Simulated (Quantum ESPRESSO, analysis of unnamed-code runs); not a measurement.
# Calculated records

**Vibrations at H_i in LiCl (Fm-3m) from displaced atoms (Quantum ESPRESSO)**

The cell holds 55 atoms: 27 Li, 27 Cl and 1 H. Cell: a = 10.921 Å, b = 10.921 Å, c = 10.921 Å, α = 60.0°, β = 60.0°, γ = 60.0°. It derives from LiCl. Nearest the centre at fractional (0.417, 0.583, 0.583): Cl28 at 1.14 Å, H55 at 1.24 Å, Li35 at 1.62 Å, Cl16 at 2.57 Å, Cl34 at 2.89 Å, Cl12 at 2.89 Å, Cl30 at 2.94 Å, Li51 at 2.98 Å. The cell carries charge +1.

| Quantity | Value |
| --- | --- |
| method | Quantum ESPRESSO plane-wave DFT, PBE, GBRV 1.5 PBE potentials; relaxation of all atoms of a defect supercell at fixed charge in a uniform background (and 2 further levels or steps) |
| program | Quantum ESPRESSO 7.5 and analysis of the unnamed code runs 0.2.0 |
| settings of one run | cutoff 612.256 eV, 143 bands, valence Cl: 7.0, Li: 3.0, H: 1.0 e, potential kinds Cl: us, Li: us, H: us |
| cost | 31 runs, 53 min in all on 4 MPI ranks of Arm Neoverse V1, shared host (the runs of this entry) |
| notes | The cell carries charge +1 in a uniform background. The program’s warnings: negative rho. Limits: harmonic modes at zero temperature, one cell at the zone centre, and PBE’s own bond lengths, which move frequencies by a few per cent; hydrogen in a bridge or a short hydrogen bond is strongly anharmonic, and modes on the outer displaced atoms depend on the cut. |
| atoms displaced | 5 |
| highest modes | 999, 944, 731, 342 cm⁻¹ |
| highest mode lies on | H55, share 0.96 |

The highest mode lies at 999 cm⁻¹, with a share of 0.96 on H55. In the relaxed cell the nearest neighbours of H55 are Cl28 at 1.56 Å, Cl16 at 1.56 Å and Li33 at 2.24 Å.

[Hosts, paths, dates, database ids (printed as entryN), source tags and the programs' standing remarks are cut or masked in the printed files.]
